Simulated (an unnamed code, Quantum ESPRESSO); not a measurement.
# Bands by layer and vacuum level of monolayer H-MoTe2, part 6 of 6

Wanted: the bands by layer, the work function or ionisation potential, and valence spectra of monolayer H-MoTe2.

From the literature, measured:
- Band energy, valence band maximum at K minus valence band top at Gamma: 0.615 eV (ARPES (He I, 21.2 eV); pristine exfoliated monolayer, measured at 30-40 K). “Direct Measurement of the Electronic Structure and band gap nature of atomic-layer-thick 2H-MoTe2”, 2020, arxiv:2001.05894.
- Spin–orbit splitting, valence band spin splitting at K: 212 meV (ARPES, Gaussian fit of EDC; pristine exfoliated monolayer, measured at 30-40 K). “Direct Measurement of the Electronic Structure and band gap nature of atomic-layer-thick 2H-MoTe2”, 2020, arxiv:2001.05894.

The unnamed code and Quantum ESPRESSO 7.5; DFT, PBE, plane-wave PAW, default files, scalar-relativistic (the session's first sound run).

So far. Step 4 (Bands by layer): The largest force component on a free atom is 0.131 eV/Å. The relaxation held a dispersion term that this run leaves out, so the two needn't agree; the term doesn't enter the levels.

## Step 10: Quantum ESPRESSO: bands

Level of this step: DFT, PBE, plane waves, ultrasoft GBRV pseudopotentials, scalar-relativistic (Quantum ESPRESSO).

The bands are solved at chosen points on the fixed potential, and their plane-wave coefficients give each state's share by layer.

Contents of bands.in:

```
&control
  calculation = 'bands'
  prefix = 'pes'
  outdir = './tmp'
  pseudo_dir = './pp'
  verbosity = 'high'
/
&system
  ibrav = 0
  nat = 3
  ntyp = 2
  ecutwfc = 40.0
  ecutrho = 200.0
  occupations = 'smearing'
  nbnd = 21
  smearing = 'fd'
  degauss = 0.00147
/
&electrons
  conv_thr = 3e-09
  mixing_beta = 0.3
  electron_maxstep = 120
  mixing_mode = 'local-TF'
  diago_full_acc = .true.
/
ATOMIC_SPECIES
Te 127.6000 te_pbe_v1.uspp.F.UPF
Mo 95.9500 mo_pbe_v1.uspp.F.UPF
CELL_PARAMETERS angstrom
 3.518200000 0.000000000 0.000000000
 -1.759100000 3.046850576 0.000000000
 0.000000000 0.000000000 18.605188800
ATOMIC_POSITIONS crystal
Te 0.666666667 0.333333333 0.597398555
Mo 0.333333333 0.666666667 0.500000000
Te 0.666666667 0.333333333 0.402601445
K_POINTS crystal
48
 0.33333333 0.33333333 0.00000000 1
 0.31666667 0.31666667 0.00000000 1
 0.30000000 0.30000000 0.00000000 1
 0.28333333 0.28333333 0.00000000 1
 0.26666667 0.26666667 0.00000000 1
 0.25000000 0.25000000 0.00000000 1
 ! [... 40 more points ...]
 0.36666667 0.26666667 0.00000000 1
 0.35000000 0.30000000 0.00000000 1
```

The run is started by

```bash
$ OMP_NUM_THREADS=1 mpirun -n 8 pw.x -nk 8 -in bands.in > bands.out
```

Numbers of over 12 decimals in the logs are rounded to 6 here.

The log of the run:

```text
[banner, memory and clock lines left out]
Program PWSCF v.7.5 starts

          URL

     Atomic positions and unit cell read from directory:
     ./tmp/pes.save/

     Message from routine setup:
     using ibrav=0 with symmetry is DISCOURAGED, use correct ibrav instead

     G-vector sticks info

     bravais-lattice index     =            0
     lattice parameter (alat)  =       6.6484  a.u.
     unit-cell volume          =    1345.8677 (a.u.)^3
     number of atoms/cell      =            3
     number of atomic types    =            2
     number of electrons       =        26.00
     number of Kohn-Sham states=           21
     kinetic-energy cutoff     =      40.0000  Ry
     charge density cutoff     =     200.0000  Ry
     Exchange-correlation= SLA  PW   PBE  PBE
                           (   1   4   3   4   0   0   0)

     celldm(1)=   6.648434  celldm(2)=   0.000000  celldm(3)=   0.000000
     celldm(4)=   0.000000  celldm(5)=   0.000000  celldm(6)=   0.000000

     crystal axes: (cart. coord. in units of alat)
               a(1) = (   1.000000   0.000000   0.000000 )
               a(2) = (  -0.500000   0.866025   0.000000 )
               a(3) = (   0.000000   0.000000   5.288269 )

     reciprocal axes: (cart. coord. in units 2 pi/alat)
               b(1) = (  1.000000  0.577350 -0.000000 )
               b(2) = (  0.000000  1.154701  0.000000 )
               b(3) = (  0.000000 -0.000000  0.189098 )

     PseudoPot. # 1 for Te read from file:
     ./pp/te_pbe_v1.uspp.F.UPF
     Pseudo is Ultrasoft + core correction, Zval =  6.0
     Generated by new atomic code, or converted to UPF format
     Using radial grid of  891 points,  5 beta functions with:
                l(1) =   0
                l(2) =   0
                l(3) =   1
                l(4) =   1
                l(5) =   2
     Q(r) pseudized with  6 coefficients,  rinner =    1.800   1.800   1.800
                                                       1.800   1.800

     PseudoPot. # 2 for Mo read from file:
     ./pp/mo_pbe_v1.uspp.F.UPF
     Pseudo is Ultrasoft + core correction, Zval = 14.0
     Generated by new atomic code, or converted to UPF format
     Using radial grid of  889 points,  6 beta functions with:
                l(1) =   0
                l(2) =   0
                l(3) =   1
                l(4) =   1
                l(5) =   2
                l(6) =   2
     Q(r) pseudized with  6 coefficients,  rinner =    1.000   1.000   1.000
                                                       1.000   1.000

     atomic species   valence    mass     pseudopotential
     Te                6.00   127.60000     Te( 1.00)
     Mo               14.00    95.95000     Mo( 1.00)

     12 Sym. Ops. (no inversion) found

                                    s                        frac. trans.

      isym =  1     identity

 cryst.   s( 1) = (     1          0          0      )
                  (     0          1          0      )
                  (     0          0          1      )

 cart.    s( 1) = (  1.0000000 -0.0000000  0.0000000 )
                  (  0.0000000  1.0000000  0.0000000 )
                  (  0.0000000  0.0000000  1.0000000 )

      isym =  2     180 deg rotation - cart. axis [0,1,0]

 cryst.   s( 2) = (    -1          0          0      )
                  (     1          1          0      )
                  (     0          0         -1      )

 cart.    s( 2) = ( -1.0000000 -0.0000000  0.0000000 )
                  (  0.0000000  1.0000000  0.0000000 )
                  (  0.0000000  0.0000000 -1.0000000 )

      isym =  3     120 deg rotation - cryst. axis [0,0,1]

 cryst.   s( 3) = (     0          1          0      )
                  (    -1         -1          0      )
                  (     0          0          1      )

 cart.    s( 3) = ( -0.5000000 -0.8660254  0.0000000 )
[...]
isym =  4     120 deg rotation - cryst. axis [0,0,-1]

 cryst.   s( 4) = (    -1         -1          0      )
[...]
cart.    s( 4) = ( -0.5000000  0.8660254  0.0000000 )
[...]
isym =  5     180 deg rotation - cryst. axis [1,-1,0]

 cryst.   s( 5) = (     0         -1          0      )
[...]
cart.    s( 5) = (  0.5000000 -0.8660254  0.0000000 )
[...]
isym =  6     180 deg rotation - cryst. axis [2,1,0]

 cryst.   s( 6) = (     1          1          0      )
[...]
cart.    s( 6) = (  0.5000000  0.8660254  0.0000000 )
[...]
isym =  7     inv. 180 deg rotation - cart. axis [0,0,1]

 cryst.   s( 7) = (     1          0          0      )
[...]
cart.    s( 7) = (  1.0000000 -0.0000000  0.0000000 )
[...]
isym =  8     inv. 180 deg rotation - cart. axis [1,0,0]

 cryst.   s( 8) = (    -1          0          0      )
[...]
cart.    s( 8) = ( -1.0000000 -0.0000000  0.0000000 )
[...]
isym =  9     inv.  60 deg rotation - cryst. axis [0,0,1]

 cryst.   s( 9) = (    -1         -1          0      )
[...]
cart.    s( 9) = ( -0.5000000  0.8660254  0.0000000 )
[...]
isym = 10     inv.  60 deg rotation - cryst. axis [0,0,-1]

 cryst.   s(10) = (     0          1          0      )
[...]
Crystallographic axes

     site n.     atom                  positions (cryst. coord.)
         1        Te     tau(   1) = (  0.6666667  0.3333333  0.5973986  )
         2        Mo     tau(   2) = (  0.3333333  0.6666667  0.5000000  )
         3        Te     tau(   3) = (  0.6666667  0.3333333  0.4026014  )

     number of k points=    48  Fermi-Dirac smearing, width (Ry)=  0.0015
                       cart. coord. in units 2pi/alat
        k(    1) = (   0.3333333   0.5773503   0.0000000), wk =   0.0416667
        k(    2) = (   0.3166667   0.5484828   0.0000000), wk =   0.0416667
        k(    3) = (   0.3000000   0.5196152   0.0000000), wk =   0.0416667
        k(    4) = (   0.2833333   0.4907477   0.0000000), wk =   0.0416667
        k(    5) = (   0.2666667   0.4618802   0.0000000), wk =   0.0416667
        k(    6) = (   0.2500000   0.4330127   0.0000000), wk =   0.0416667
        k(    7) = (   0.2333333   0.4041452   0.0000000), wk =   0.0416667
        k(    8) = (   0.2166667   0.3752777   0.0000000), wk =   0.0416667
        k(    9) = (   0.2000000   0.3464102   0.0000000), wk =   0.0416667
        k(   10) = (   0.1833333   0.3175426   0.0000000), wk =   0.0416667
[...]
cryst. coord.
[...]
k(   44) = (   0.4166667   0.1666667   0.0000000), wk =   0.0416667
        k(   45) = (   0.4000000   0.2000000   0.0000000), wk =   0.0416667
        k(   46) = (   0.3833333   0.2333333   0.0000000), wk =   0.0416667
        k(   47) = (   0.3666667   0.2666667   0.0000000), wk =   0.0416667
        k(   48) = (   0.3500000   0.3000000   0.0000000), wk =   0.0416667

     Dense  grid:    64137 G-vectors     FFT dimensions: (  30,  30, 160)

     Smooth grid:    46179 G-vectors     FFT dimensions: (  27,  27, 144)

     The potential is recalculated from file :
     ./tmp/pes.save/charge-density

     negative rho (up, down):  2.222E-03 0.000E+00
     Starting wfcs are   21 randomized atomic wfcs

     Band Structure Calculation
     Davidson diagonalization with overlap

     Computing kpt #:     1  of     6 on this pool

     Computing kpt #:     2  of     6 on this pool

     Computing kpt #:     3  of     6 on this pool

     Computing kpt #:     4  of     6 on this pool

     Computing kpt #:     5  of     6 on this pool

     Computing kpt #:     6  of     6 on this pool

     ethr =  1.15E-11,  avg # of iterations = 58.4

     End of band structure calculation

          k = 0.3333 0.5774 0.0000 (  5775 PWs)   bands (ev):

   -59.9844 -34.1283 -34.1210 -34.1047  -9.6287  -9.4272  -3.8730  -3.7350
    -3.1606  -2.3173  -2.2319  -1.0708   0.7382   1.8866   2.5053   3.2868
     4.8438   5.7926   5.8120   8.0163   9.0585

          k = 0.3167 0.5485 0.0000 (  5753 PWs)   bands (ev):

   -59.9845 -34.1284 -34.1228 -34.1022  -9.6421  -9.4366  -3.8630  -3.7995
    -3.0639  -2.3107  -2.2308  -1.0587   0.7177   1.9098   2.5209   3.2452
     4.8213   5.6600   6.0200   7.9794   8.9270

          k = 0.3000 0.5196 0.0000 (  5739 PWs)   bands (ev):

   -59.9846 -34.1288 -34.1259 -34.0968  -9.6854  -9.4667  -3.9028  -3.8259
    -2.8600  -2.2956  -2.2315  -1.0193   0.6603   1.9731   2.5612   3.1226
     4.7569   5.6429   6.2650   7.8927   8.6066

          k = 0.2833 0.4907 0.0000 (  5755 PWs)   bands (ev):

   -59.9848 -34.1295 -34.1283 -34.0906  -9.7613  -9.5187  -3.9708  -3.7536
    -2.6288  -2.2764  -2.2309  -0.9510   0.5806   2.0566   2.6160   2.9424
     4.6596   5.7333   6.5385   7.7870   8.2342

          k = 0.2667 0.4619 0.0000 (  5753 PWs)   bands (ev):

   -59.9852 -34.1305 -34.1292 -34.0840  -9.8696  -9.5923  -3.9839  -3.6414
    -2.4456  -2.2539  -2.1814  -0.8569   0.4970   2.1332   2.6745   2.7427
     4.5436   5.9047   6.8325   7.6680   7.8740

          k = 0.2500 0.4330 0.0000 (  5759 PWs)   bands (ev):

[...]
4.4259   6.1338   7.0857   7.5218   7.5992

          k = 0.2333 0.4041 0.0000 (  5751 PWs)   bands (ev):

[...]
4.3232   6.3941   7.0336   7.3348   7.6361

          k = 0.2167 0.3753 0.0000 (  5757 PWs)   bands (ev):

[...]
4.2481   6.5541   6.9160   7.1098   7.5957

          k = 0.2000 0.3464 0.0000 (  5769 PWs)   bands (ev):

[...]
4.2052   6.3681   6.8626   7.1521   7.3664

          k = 0.1833 0.3175 0.0000 (  5761 PWs)   bands (ev):

[...]
4.1892   6.1109   6.6093   7.0979   7.5098

[...]
k = 0.4167 0.4330 0.0000 (  5752 PWs)   bands (ev):

[...]
4.4049   5.0239   7.5596   7.7872   8.1853

          k = 0.4000 0.4619 0.0000 (  5740 PWs)   bands (ev):

[...]
4.5378   5.1483   7.3076   7.6602   8.3814

          k = 0.3833 0.4907 0.0000 (  5752 PWs)   bands (ev):

[...]
-2.6592  -2.2110  -2.0571  -1.0096   0.6270   2.0323   2.6980   3.0370
     4.6594   5.2855   6.8415   7.7714   8.5821

          k = 0.3667 0.5196 0.0000 (  5752 PWs)   bands (ev):

   -59.9846 -34.1287 -34.1276 -34.0958  -9.6700  -9.4576  -3.9696  -3.8559
    -2.8432  -2.2740  -2.1896  -1.0379   0.6773   1.9626   2.5858   3.1590
     4.7574   5.4382   6.4187   7.8845   8.7836

          k = 0.3500 0.5485 0.0000 (  5752 PWs)   bands (ev):

   -59.9845 -34.1284 -34.1231 -34.1020  -9.6401  -9.4355  -3.8669  -3.8115
    -3.0574  -2.3078  -2.2264  -1.0612   0.7202   1.9081   2.5240   3.2506
     4.8214   5.6093   6.0634   7.9780   8.9660

     XML data file, pseudopotentials, collected wavefunctions

```

A(k,E), total over k along the path and E. Zero: valence-band maximum.

Ten even steps from '_' (0.03 eV⁻¹) to '@' (3.88 eV⁻¹), each cell a mean:
```
----::..______..::--==++++++====::........::==--------------
__....::--::----------**%%##==--------------==++++----....__
..______........::==##@@%%@@%%++::......::----------..____..
----............--++++::..::++++====----::........::--::----
--==++++++++++****==..______..--++++++--::::::::----==++----
----============::______________..----==++++++======--------
::::......::....____________________....................::::
....____________________________________________________....
----::::..........................______..::::::::::--------
____..::::--++++******######****++==--==========::......____
____..::----======++**++++++****######++==--::::--::..______
::----::::----::==++**%%%%%%**============--------++==--::::
........--::::----++++------++**--....::----------::--::....
----==++==--==++++::..________..++==..__........::--==++==--
++++##++++++++--..______________..--++::::::::::::----==++++
----::::--==::..__________________..::++==::............----
==----==------::..______________..::--------..........::::==
==++==--::____..::::::......::::::..__..::::::--------==++==
____________________....::....____________::--::::----..____
____________________________________________........________
____________________________________________________________
____________________________________________________________
```
Columns: k along the path (Å⁻¹) from 0 to 2.82; rows upwards: E (eV) from -7.05 to 4.26.

Peaks of A(k,E) at the labelled points: for each region the eleven nearest the zero at most, each over 6 % of that point's highest, and the highest may be left out; weight and spread sum the levels within three half widths or 0.3 eV, so near peaks share levels. Peaks of the spectral function, the first 40 of 72 rows:

```csv
point,weight on,E (eV),A (1/eV),weight near the peak,rms spread of levels (eV)
K,total,-4.53,3.056,2,0.069
K,total,-3.91,2.064,2,0.287
K,total,-3.01,3.234,2,0.043
K,total,-1.81,1.748,1,0
K,total,-0.01,1.718,1,0
K,total,1.15,1.858,1,0
K,total,1.77,1.897,1,0
K,total,2.55,1.787,1,0
K,total,4.11,1.779,1,0
K,top,-4.53,0.927,0.604,0.069
K,top,-3.91,0.635,0.635,0.287
K,top,-3.03,1.062,0.66,0.042
K,top,-1.81,0.477,0.273,0
K,top,-0.01,0.187,0.103,0
K,top,1.77,0.46,0.269,0
K,top,2.55,0.248,0.129,0
K,top,4.11,0.337,0.184,0
K,middle,-4.57,0.295,0.181,0.064
K,middle,-3.91,0.279,0.197,0.261
K,middle,-2.97,0.583,0.349,0.018
K,middle,-1.81,0.32,0.175,0
K,middle,-0.01,1.098,0.661,0
K,middle,1.15,1.02,0.581,0
K,middle,1.75,0.586,0.265,0
K,middle,2.55,0.954,0.559,0
K,middle,4.11,0.496,0.273,0
Γ,total,-5.07,1.624,1,0
Γ,total,-1.67,4.235,3,0.1
Γ,total,-0.85,3.92,3,0.151
Γ,total,3.33,4.834,5,0.255
Γ,total,3.79,2.754,4,0.371
Γ,total,4.27,2.289,3,0.424
Γ,top,-5.07,0.36,0.223,0
Γ,top,-1.83,0.691,0.502,0.101
Γ,top,-0.85,0.545,0.453,0.158
Γ,top,3.33,1.698,1.645,0.225
Γ,top,4.27,0.65,0.707,0.396
Γ,middle,-5.07,0.605,0.374,0
Γ,middle,-1.65,2.007,1.242,0.045
Γ,middle,-0.87,1.239,0.884,0.145
```

Levels are drawn here with a half width of 0.2 eV, so heights of A(k,E) don't compare between steps with other widths.

## Step 11: One cell, several programs

Each program ran the same cell and functional with its own potentials and basis. Levels are from each run's zero of energy.

```csv
quantity,unnamed code,QE
"ionisation potential, upper face (eV)",4.84,4.81
level at K (eV),-1.78,-1.81
level at K (eV),0.00,0.00
level at K (eV),1.16,1.15
level at K (eV),1.84,1.77
level at Γ (eV),-1.82,-1.86
level at Γ (eV),-1.62,-1.65
level at Γ (eV),-0.84,-0.86
level at Γ (eV),-0.54,-0.55
level at M (eV),-1.69,-1.73
level at M (eV),-0.77,-0.79
level at M (eV),-0.25,-0.28
level at M (eV),1.47,1.47
```

## Step 12: Summary of results

| Quantity | Value |
| --- | --- |
| ionisation potential | 4.84 eV |
| electron affinity (Kohn–Sham) | 3.69 eV |

**Reading.** The valence top of monolayer H-MoTe2 lies 4.84 eV below the vacuum and the lowest empty level 3.69 eV without spin–orbit coupling (4.71 and 3.69 eV with it). The gap on the path is direct at K; with spin–orbit coupling it is direct at K, 1.02 eV. The scalar-relativistic gap is 0.39 eV wider than in the crystal as given, the usual direction, since the bands that disperse along the stacking narrow in few sheets; relaxation of the sheet may add to it. At 21.2 eV the valence spectrum has its highest listed peaks within 10.8 eV at 0.6 eV (Mo 4d), 1.3 eV (Mo 4d), 2.3 eV (Mo 4d), 2.8 eV (Mo 4d) and 3.3 eV (Te 5p). At 1486.7 eV the valence spectrum has its highest listed peaks within 13 eV at 0.7 eV (Mo 4d), 1.3 eV (Te 5p), 2.8 eV (Te 5p), 3.3 eV (Te 5p) and 10.6 eV (Te 5s). The shell named is the one with most of the intensity, cross sections included, not always the one with most states there. In the main run, from 1486.7 eV towards hard X-rays the Te 5s share grows by 26 points, as its cross section falls more slowly with photon energy than those of the shells it gains on. With spin-orbit coupling on, the ionisation potential moves from 4.84 to 4.71 eV. With LDA, the ionisation potential moves from 4.84 to 5.12 eV. The plane-wave programs agree on the ionisation potential, upper face to 0.03 eV. Over the 12 levels in this table, those of QE differ from the unnamed code's by 0.025 eV on average and 0.074 eV at most, matching each to the nearest level within 0.3 eV. Against experiment, the valence top at K less that at Γ, with spin–orbit coupling, is 0.60 eV here and 0.61 eV measured (“Direct Measurement of the Electronic Structure and band gap nature of atomic-layer-thick 2H-MoTe2”, 2020, arxiv:2001.05894), alike to 0.05 eV. Against experiment, the spin–orbit splitting of the valence top at K is 0.22 eV here and 0.21 eV measured (“Direct Measurement of the Electronic Structure and band gap nature of atomic-layer-thick 2H-MoTe2”, 2020, arxiv:2001.05894), alike to 0.05 eV. The in-plane lattice is the parent's, not this functional's own, and band edges are sensitive to such strain. The affinity uses the Kohn–Sham gap, which is too small, so the true affinity is lower and the true ionisation potential usually higher.

[Logs are printed without paths, hosts, clocks, repeated set-up lines and the standing remarks that a program may print on its own settings, such as how far it seeks lower states.]

[Hosts, paths, dates, database ids (printed as entryN), source tags and the programs' standing remarks are cut or masked in the printed files.]

[Maps of the electrostatic potential energy from the unnamed code leave out the sawtooth potential of an applied field or a dipole correction, so their vacuum need not be flat; work functions include it.]
